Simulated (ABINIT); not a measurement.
# Li3OBr (Pm-3m): G0W0 in ABINIT against the bands in the self-energy

How does the gap of Li3OBr (Pm-3m) converge in the bands in the self-energy?

Method: LDA and many-body steps on it, plane waves, in ABINIT 10.8.3.

Most raw output is cut from this account.

## 1. Starting point

The structure is cubic, space group Pm-3m (No. 221). The conventional cell has a = 3.949 Å, b = 3.949 Å, c = 3.949 Å, α = 90.00°, β = 90.00°, γ = 90.00°. Li has 2 O at 1.97 Å and 8 Li at 2.79 Å and 4 Br at 2.79 Å nearest. Nearest to Br lie 12 Li at 2.79 Å. O has 6 Li at 1.97 Å nearest. Farther neighbours and most contacts between anions are not listed.

The cell and positions are those that the Materials Project relaxed with its own functionals (PBE, PBE+U or r2SCAN), kept fixed.

## 2. Screening, 2×2×2 mesh, 111 bands, screening to 176.9 eV

This step: ABINIT 10.8.3; RPA screening on LDA, plane waves, norm-conserving pseudopotentials.

The RPA dielectric matrix is built and inverted for each q.

The input, run.abi:

```
acell 3*1.0 Angstrom
rprim 
  3.948643000000 0.000000000000 0.000000000000
  0.000000000000 3.948643000000 0.000000000000
  0.000000000000 0.000000000000 3.948643000000
ntypat 3
znucl 3 35 8
natom 5
typat 1 1 1 2 3
xred 
  0.500000000000 0.000000000000 0.000000000000
  0.000000000000 0.000000000000 0.500000000000
  0.000000000000 0.500000000000 0.000000000000
  0.500000000000 0.500000000000 0.500000000000
  0.000000000000 0.000000000000 0.000000000000
pp_dirpath "pseudos"
pseudos "Li.upf, Br.upf, O.upf"
ecut 36
ngkpt 2 2 2
nshiftk 1
shiftk 0 0 0
kptopt 1
chksymbreak 0
istwfk *1
occopt 1
irdwfk 1
optdriver 3
nband 111
ecuteps 6.5
inclvkb 2
awtr 1
symchi 1
indata_prefix "in"
outdata_prefix "out"
tmpdata_prefix "tmp"
```

On the command line:

```
$ OMP_NUM_THREADS=1 mpirun -n 4 abinit run.abi > log
```

It took 14 s on 4 MPI ranks of Arm Neoverse N1, shared host; peak memory 0.68 GiB.

This step gave:

| Quantity | Value |
| --- | --- |
| ε∞ with local fields, on this mesh, along the program's q direction | 4.482 |
| the same without local fields | 5.049 |
| plasma frequency | 22.20 eV |
| plane waves in the screening matrix | 341 |

Local fields lower ε∞ by 11 %. On a Γ-centred mesh this coarse the value itself is usually too large, while a short band sum pulls it down.

## 3. 19 bands

This step: G0W0 on LDA, plane waves, norm-conserving pseudopotentials.

Changes to run.abi since step 2:

```diff
@@ -26,8 +26,17 @@
 irdwfk 1
-optdriver 3
-nband 111
+optdriver 4
+nband 19
+gwcalctyp 0
+ecutsigx 36
+symsigma 1
+nkptgw 2
+kptgw 
+  0.5000000000 0.5000000000 0.0000000000
+  0.0000000000 0.0000000000 0.0000000000
+bdgw 
+  10 13
+  9 14
 ecuteps 6.5
-inclvkb 2
-awtr 1
-symchi 1
+irdscr 1
+ppmodel 1
 indata_prefix "in"
```

It took 6.7 s on 4 MPI ranks; peak memory 0.63 GiB.

Numbers from this step:

| Item | Value |
| --- | --- |
| G0W0 gap on the points computed | 5.877 eV |
| starting gap on the mesh | 4.253 eV |
| k of the valence top | 0.5, 0.5, 0 |
| k of the conduction bottom | 0.5, 0.5, 0 |
| Z at the valence top | 0.779 |
| Z at the conduction bottom | 0.853 |
| least direct G0W0 gap on the computed points | 5.877 eV |

## 4. 36 bands

The self-energy is evaluated for the states that the input lists, and the levels follow from it, in one-shot runs by the linearised quasiparticle equation.

Changes to run.abi since step 3:

```diff
@@ -27,3 +27,3 @@
 optdriver 4
-nband 19
+nband 36
 gwcalctyp 0
```

Elapsed: 8.5 s, on 4 MPI ranks; peak memory 0.63 GiB; 34 s of CPU time.

Numbers from this step:

- G0W0 gap on the points computed: 5.817 eV
- starting gap on the mesh: 4.253 eV
- k of the valence top: 0.5, 0.5, 0
- k of the conduction bottom: 0.5, 0.5, 0
- Z at the valence top: 0.772
- Z at the conduction bottom: 0.841
- least direct G0W0 gap on the computed points: 5.817 eV

The gap on the mesh goes from 4.25 eV to 5.82 eV, a correction of +1.56 eV.

## 5. 69 bands

Changes to run.abi since step 4:

```diff
@@ -27,3 +27,3 @@
 optdriver 4
-nband 36
+nband 69
 gwcalctyp 0
```

Run time: 13 s. Hardware: 4 MPI ranks; peak memory 0.64 GiB; 50 s of CPU time.

This step gave:

```
G0W0 gap on the points computed              : 5.917 eV
starting gap on the mesh                     : 4.253 eV
k of the valence top                         : 0.5, 0.5, 0
k of the conduction bottom                   : 0.5, 0.5, 0
least direct G0W0 gap on the computed points : 5.917 eV
```

Against the run before, the gap moves by +0.100 eV.

## 6. 111 bands

Changes to run.abi since step 5:

```diff
@@ -27,3 +27,3 @@
 optdriver 4
-nband 69
+nband 111
 gwcalctyp 0
```

The job ended after 18 s (4 MPI ranks; peak memory 0.71 GiB; 70 s of CPU time).

This step gave:

| Item | Value |
| --- | --- |
| G0W0 gap on the points computed | 6.012 eV |
| starting gap on the mesh | 4.253 eV |
| k of the valence top | 0.5, 0.5, 0 |
| k of the conduction bottom | 0.5, 0.5, 0 |
| least direct G0W0 gap on the computed points | 6.012 eV |

Against the run before, the gap moves by +0.095 eV.

## 7. Side by side

Times are wall times on 4 MPI ranks of Arm Neoverse N1, shared host, good to a factor of about two. A run's time includes the screening step that it read.

| run | mesh | bands | screening cutoff (eV) | DFT gap (eV) | gap on the mesh (eV) | direct (eV) | ε∞ used | time |
| --- | --- | --- | --- | --- | --- | --- | --- | --- |
| 19 bands | 2×2×2 | 19 | 176.9 | 4.253 | 5.877 | 5.877 | 4.48 | 21 s |
| 36 bands | 2×2×2 | 36 | 176.9 | 4.253 | 5.817 | 5.817 | 4.48 | 23 s |
| 69 bands | 2×2×2 | 69 | 176.9 | 4.253 | 5.917 | 5.917 | 4.48 | 27 s |
| 111 bands | 2×2×2 | 111 | 176.9 | 4.253 | 6.012 | 6.012 | 4.48 | 32 s |

## 8. Summary of results

| Property | Result |
| --- | --- |
| 19 bands | 5.877 eV |
| 36 bands | 5.817 eV |
| 69 bands | 5.917 eV |
| 111 bands | 6.012 eV |
| known limits | not at the basis limit; no spin-orbit coupling; coarse k mesh |

The setting moved: bands in the self-energy. From 19 bands to 111 bands the gap moves by +0.13 eV, not steadily: it passes through 5.82 eV. The last step still moves it by +0.095 eV. Bands and screening cutoff are coupled, so a series along one setting does not show full convergence. Bands and cutoff are finite, so the gap is not at the basis limit. The miss can reach some tenths of an eV and take either sign; the mesh is an error of its own. In the G0W0 runs levels were corrected at 2 k points alone, so a gap called «on the mesh» is the least over those, and an edge elsewhere would be missed. The 2×2×2 mesh is coarse for this cell, which bears on the long-range parts of exchange and screening. The many-body steps are scalar-relativistic: spin-orbit coupling is not in them.

[Paths, hosts, dates, memory and timing lines, banners, echoed tables and standing remarks are left out of the program output.]

[Logs are printed without paths, hosts, clocks, repeated set-up lines and the standing remarks that a program may print on its own settings, such as how far it seeks lower states.]

[Runs of the session that timed out or met a known fault of the program may be left out.]

[Hosts, paths, dates, database ids (printed as entryN), source tags and the programs' standing remarks are cut or masked in the printed files.]

[G0W0 gaps are taken among the corrected bands and points alone; a level outside them can change the order at an edge.]

[Where the unnamed code stands beside ABINIT at settings called matched, ABINIT's density can come from a denser mesh and the files from another edition; pairs whose starting gaps differed by over 0.03 eV were left out, so agreement reads better than it is.]
